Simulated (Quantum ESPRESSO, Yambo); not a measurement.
# Quasiparticle gap of Mg2Ge (Fm-3m) in Yambo, part 3 of 3

Aim: the G0W0 gap of Mg2Ge (Fm-3m) on PBE, step by step.

Quantum ESPRESSO 7.5 and Yambo 5.3.0; PBE and many-body steps on it, plane waves. Known limits of the many-body steps: not at the basis limit; no spin-orbit coupling; coarse k mesh.

So far. Step 3 (Bands along the symmetry lines): The gap is 0.135 eV, as in the run before at this level. Step 4 (Empty states on the mesh, 4×4×4 mesh, 89 bands): On this mesh the gap is 0.135 eV.

The database entry behind the starting cell differs from later determinations by our own check (0.1 to 0.3 % short, probably kX units), so it need not match the best structure at ambient conditions.

**6. Screening and self-energy, 4×4×4 mesh, 89 bands, screening to 115.6 eV**

G0W0 replaces the xc potential by the self-energy, built once from these orbitals. Only a window of levels is corrected, while the sums run over the empty bands that the input names.

This step: G0W0 on PBE, plane waves, norm-conserving pseudopotentials.

Input file gw1.in:

```
HF_and_locXC
gw0
dyson
ppa
em1d
rim_cut
RandQpts= 1000000
RandGvec= 1 RL
EXXRLvcs= 116 Ry
VXCRLvcs= 464 Ry
Chimod= "HARTREE"
% BndsRnXp
 1 | 89 |
%
NGsBlkXp= 8.5 Ry
% LongDrXp
 1 | 1 | 1 |
%
% GbndRnge
 1 | 89 |
%
DysSolver= "n"
ExtendOut
PPAPntXp= 27.21138 eV
% QPkrange
 1 | 8 | 18 | 26 |
%
```

On the command line:

```bash
$ OMP_NUM_THREADS=1 mpirun -n 4 yambo -F gw1.in -J gw1 -C gw1 > gw1.log
```

What it wrote:

```text
 Yambo, version 5.3.0

 [02] CORE Variables Setup
 =========================

  [... cell, symmetries and grids as in the set-up ...]

  [02.05] Energies & Occupations
  ==============================

  [X] === General ===
  [X] Electronic Temperature                        :  0.000000  0.000000 [eV K]
  [X] Bosonic    Temperature                        :  0.000000  0.000000 [eV K]
  [X] Finite Temperature mode                       : no
  [X] El. density                                   :  0.64752E+24 [cm-3]
  [X] Fermi Level                                   :  7.521219 [eV]

  [X] === Gaps and Widths ===
  [X] Conduction Band Min                           :  0.134710 [eV]
  [X] Valence Band Max                              :  0.000000 [eV]
  [X] Filled Bands                                  :  21
  [X] Empty Bands                                   :   22   89
  [X] Direct Gap                                    :  1.045468 [eV]
  [X] Direct Gap localized at k                     :  1
  [X] Indirect Gap                                  :  0.134710 [eV]
  [X] Indirect Gap between kpts                     :   1   7
  [X] Last valence band width                       :  2.717375 [eV]
  [X] 1st conduction band width                     :  2.645847 [eV]

 [03] Transferred momenta grid and indexing
 ==========================================

 IBZ Q-points                                      :   8
 BZ  Q-points                                      :   64

 K/Q-points units:
 rlu = crystal or reduced units; cc = cartesian coordinates; iku = interal k-units

 Q [1]          [rlu]:  0.000000  0.000000  0.000000
 Q [2]          [rlu]: -0.35706E-16 -0.79505E-17  0.25000
 Q [3]          [rlu]:  0.15901E-16  0.15901E-16 -0.50000
 Q [4]          [rlu]: -0.10433E-16  0.25000      0.25000
 Q [5]          [rlu]: -0.12489E-16  0.25000      0.50000
 Q [6]          [rlu]:  0.13632E-16  0.25000     -0.25000
 Q [7]          [rlu]:  0.20865E-16 -0.50000     -0.50000
 Q [8]          [rlu]:  0.250000 -0.500000 -0.250000

 [04] Coloumb potential Random Integration (RIM)
 ===============================================

  [04.01] RIM initialization
  ==========================

  * Diagonal components only detected *

  8 x (sBL volume)        :  0.070837 [a.u.]
  sBZ random points       :  1000000
  Points outside the sBZ  :   7968281
  RL volume               :  0.566695 [a.u.]
  Integrated volume       :  0.568951 [a.u.]

  [04.02] RIM integrals
  =====================

  Gamma point sphere radius             :  0.075053 [a.u.]
  Points outside the sphere             :   800476
  [Int_sBZ(q=0) 1/q^2]*(Vol_sBZ)^(-1/3) =:  7.776341
                                 should be <:  7.795600

  Summary of Coulomb integrals for non-metallic bands |Q|[au] RIM/Bare

  Q [1] 0.100000E-4 0.997530 * Q [2] 0.225734 1.069186
  Q [4] 0.260655 1.068537 * Q [6] 0.368622 1.029949
  Q [5] 0.432248 1.023412 * Q [3] 0.451468 1.020404
  Q [7] 0.521311 1.016961 * Q [8] 0.582843 1.014075

 [05] Dipoles
 ============

  [05.01] Setup: observables and procedures
  =========================================

 [06] Dynamic Dielectric Matrix (PPA)
 ====================================

 [WR./gw1//ndb.pp]---------------------------------------------------------------
  Brillouin Zone Q/K grids (IBZ/BZ)                :    8   64    8   64
  RL vectors                                       :  10849 [WF]
  Coulomb cutoff potential                         : none
  Electronic Temperature                           :  0.000000 [K]
  Bosonic    Temperature                           :  0.000000 [K]
  PPA    diel. fun.  energies                      : Perdew, Burke & Ernzerhof(X)+Perdew, Burke & Ernzerhof(C)
  wavefunctions                                    : Perdew, Burke & Ernzerhof(X)+Perdew, Burke & Ernzerhof(C)
  Global Gauge                                     : length
  X matrix size                                    :  181
  X band range                                     :    1   89
  X e/h energy range                               : -1.000000 -1.000000 [eV]
  X Time ordering                                  : R
  X Hxc Kernel                                     : HARTREE
  X Drude frequency                                :  0.000000  0.000000
  X poles                                          :  100.0000 [o/o]
  RL vectors in the sum                            :  10849
  [r,Vnl] included                                 : yes
  Field direction                                  :  0.577350E-5  0.577350E-5  0.577350E-5
  BZ energy Double Grid                            : no
  BZ energy DbGd points                            : 0
  BZ Q point size factor                           : -1.000000
  X Optical Averaged directions                    : none

 [07] Local Exchange-Correlation + Non-Local Fock
 ================================================

 [VXC] Plane waves :   74129
 [EXS] Plane waves :   9305

 QP @ state[ 1 ] K range:   1   8
 QP @ state[ 1 ] b range:  18  26

 [xc] Functional : Perdew, Burke & Ernzerhof(X)+Perdew, Burke & Ernzerhof(C)
 [xc] LIBXC used to calculate xc functional
  PP Number of Atomic Species                      :  2
  NLCC RL compoments                               :   74129
  PP Number of Atomic Species                      :  2
  NLCC RL compoments                               :   74129

 [xc] E_xc :  -39.00945 [Ha]
      E_xc :  -78.01889 [Ry]

  Local XC kind (lXC) : Perdew, Burke & Ernzerhof(X)+Perdew, Burke & Ernzerhof(C)
  Non-Local XC kind (nlXC) : Hartree-Fock

  Corrections @ K [1] :  [eV]
 <18|nlXC|18> = -17.48127  0.13966E-16 <18|lXC|18> = -11.44478  0.23607E-16
 <19|nlXC|19> = -12.52081 -0.73163E-18 <19|lXC|19> = -11.37913  0.94469E-16
 <20|nlXC|20> = -12.52084  0.90113E-17 <20|lXC|20> = -11.37912  0.94486E-16
 <21|nlXC|21> = -12.52084  0.65107E-17 <21|lXC|21> = -11.37912 -0.18910E-15
 <22|nlXC|22> = -7.403139 -0.43963E-17 <22|lXC|22> = -11.24705  0.58564E-19
 <23|nlXC|23> = -5.742740 -0.36516E-17 <23|lXC|23> = -9.833156 -0.59030E-16
 <24|nlXC|24> = -5.743171 -0.11488E-17 <24|lXC|24> = -9.833158  0.18883E-15
 <25|nlXC|25> = -5.742694 -0.13625E-17 <25|lXC|25> = -9.833131  0.94387E-16
 <26|nlXC|26> = -4.097603  0.17211E-17 <26|lXC|26> = -8.941898 -0.94399E-16

  Corrections @ K [2] :  [eV]
 <18|nlXC|18> = -17.52276 -0.25056E-16 <18|lXC|18> = -11.73194 -0.13693E-18
[...]
Corrections @ K [3] :  [eV]
[...]
Corrections @ K [4] :  [eV]
[...]
Corrections @ K [5] :  [eV]
[...]
[... 2 further k-points ...]
  Corrections @ K [8] :  [eV]
[...]
<22|nlXC|22> = -5.411165 -0.41162E-17 <22|lXC|22> = -9.161345  0.67085E-19
 <23|nlXC|23> = -4.778980 -0.13295E-17 <23|lXC|23> = -9.393972 -0.23676E-16
 <24|nlXC|24> = -5.804670 -0.84778E-17 <24|lXC|24> = -10.28920  0.77491E-17
 <25|nlXC|25> = -5.804084  0.35570E-17 <25|lXC|25> = -10.28920 -0.26379E-16
 <26|nlXC|26> = -4.501467 -0.14254E-17 <26|lXC|26> = -10.32012 -0.23658E-16

  [07.01] Hartree-Fock occupations report
  =======================================

  [Hartree-Fock] === General ===
  [Hartree-Fock] Electronic Temperature             :  0.000000  0.000000 [eV K]
  [Hartree-Fock] Bosonic    Temperature             :  0.000000  0.000000 [eV K]
  [Hartree-Fock] Finite Temperature mode            : no
  [Hartree-Fock] El. density                        :  0.64752E+24 [cm-3]
  [Hartree-Fock] Fermi Level                        :  7.521219 [eV]

  [Hartree-Fock] === Gaps and Widths ===
  [Hartree-Fock] Conduction Band Min                :  3.395368 [eV]
  [Hartree-Fock] Valence Band Max                   : -1.141721 [eV]
  [Hartree-Fock] Filled Bands                       :  21
  [Hartree-Fock] Empty Bands                        :   22   89
  [Hartree-Fock] Direct Gap                         :  6.031097 [eV]
  [Hartree-Fock] Direct Gap localized at k          :  1
  [Hartree-Fock] Indirect Gap                       :  4.537088 [eV]
  [Hartree-Fock] Indirect Gap between kpts          :   1   7
  [Hartree-Fock] Last valence band width            :  3.544969 [eV]
  [Hartree-Fock] 1st conduction band width          :  3.135370 [eV]

 [08] Dyson equation: Newton solver
 ==================================

  [08.01] G0W0 (W PPA)
  ====================

  [  GW  ] Bands range     :    1   89
  [GW/PPA] G damping       :  0.100000 [eV]

  QP @ state[ 1 ] K range:   1   8
  QP @ state[ 1 ] b range:  18  26

   Sc/G bands                                       :    1   89
   Sc/G damping                                     :  0.100000 ev
   Sc bands terminator                              : no
   Sx RL components                                 :   9305

   QP @ state[ 1 ] K range                          :   1   8
   QP @ state[ 1 ] b range                          :  18  26
   GF energies kind                                 : Perdew, Burke & Ernzerhof(X)+Perdew, Burke & Ernzerhof(C)
   GF WF`s kind                                     : Perdew, Burke & Ernzerhof(X)+Perdew, Burke & Ernzerhof(C)
   Xs energies kind                                 : Perdew, Burke & Ernzerhof(X)+Perdew, Burke & Ernzerhof(C)
   Xs WF`s kind                                     : Perdew, Burke & Ernzerhof(X)+Perdew, Burke & Ernzerhof(C)

 [11] Game Over & Game summary
```

Numbers from this step:

```yaml
g0w0_gap_on_the_mesh: 0.3775 eV
starting_gap_on_the_mesh: 0.1347 eV
k_of_the_valence_top: 0, 0, 0
k_of_the_conduction_bottom: 0, -0.5, -0.5
least_direct_g0w0_gap_on_the_computed_points: 1.596 eV
z_at_the_valence_top: 0.7762
z_at_the_conduction_bottom: 0.7880
```

The gap on the mesh goes from 0.13 eV to 0.38 eV, a correction of +0.24 eV.

Limits: finite bands, cutoff and mesh; no spin-orbit coupling; coarse k mesh. v1 is the top filled band, c1 the lowest empty one. Levels before and after the correction, in eV, zero at the valence-band top of each column:

```csv
,conduction bottom,valence top
Kohn-Sham,0.13,0.00
G0W0,0.38,0.00
```

```csv
,level,energy (eV)
Kohn-Sham,Γ v3-v1,0.000
Kohn-Sham,Γ c1,1.045
Kohn-Sham,Γ c2-c3,2.810
Kohn-Sham,(0 -0.5 -0.5) v3,-4.547
Kohn-Sham,(0 -0.5 -0.5) v2-v1,-2.022
Kohn-Sham,(0 -0.5 -0.5) c1,0.135
Kohn-Sham,(0 -0.5 -0.5) c2,0.543
Kohn-Sham,(0 -0.5 -0.5) c3,7.923
G0W0,Γ v3-v1,0.000
G0W0,Γ c1,1.596
G0W0,Γ c2-c3,3.291
G0W0,(0 -0.5 -0.5) v3,-4.744
G0W0,(0 -0.5 -0.5) v2-v1,-2.151
G0W0,(0 -0.5 -0.5) c1,0.377
G0W0,(0 -0.5 -0.5) c2,0.917
G0W0,(0 -0.5 -0.5) c3,8.380
```

**7. Where the time went**

Times are wall times on the hardware named with each run, good to a factor of about two.

```csv
step,time,memory (GiB)
ground state,16 s,0.5
bands along the symmetry lines,11 s,0.41
empty states on the mesh,11 s,0.6
```

**8. What came out**

| Property | Result |
| --- | --- |
| PBE gap | 0.13 eV, indirect |
| G0W0 gap on the mesh | 0.38 eV |
| GW settings | 4×4×4 mesh, 89 bands, screening to 115.6 eV, Godby-Needs plasmon pole |
| known limits | not at the basis limit; no spin-orbit coupling; coarse k mesh |

G0W0 moves the gap on the mesh from 0.13 eV to 0.38 eV (+0.24 eV), with Z of 0.78 and 0.79 at the edges. The dearest step here is «screening and self-energy». Bands and cutoff are finite, so the gap is not at the basis limit. The miss can reach some tenths of an eV and take either sign; the mesh is an error of its own. The 4×4×4 mesh is coarse for this cell, which bears on the long-range parts of exchange and screening. The many-body steps are scalar-relativistic: spin-orbit coupling is not in them.

[Paths, hosts, dates, memory and timing lines, banners, echoed tables and standing remarks are left out of the program output.]

[Logs are printed without paths, hosts, clocks, repeated set-up lines and the standing remarks that a program may print on its own settings, such as how far it seeks lower states.]

[Runs of the session that timed out or met a known fault of the program may be left out.]

[Hosts, paths, dates, database ids (printed as entryN), source tags and the programs' standing remarks are cut or masked in the printed files.]
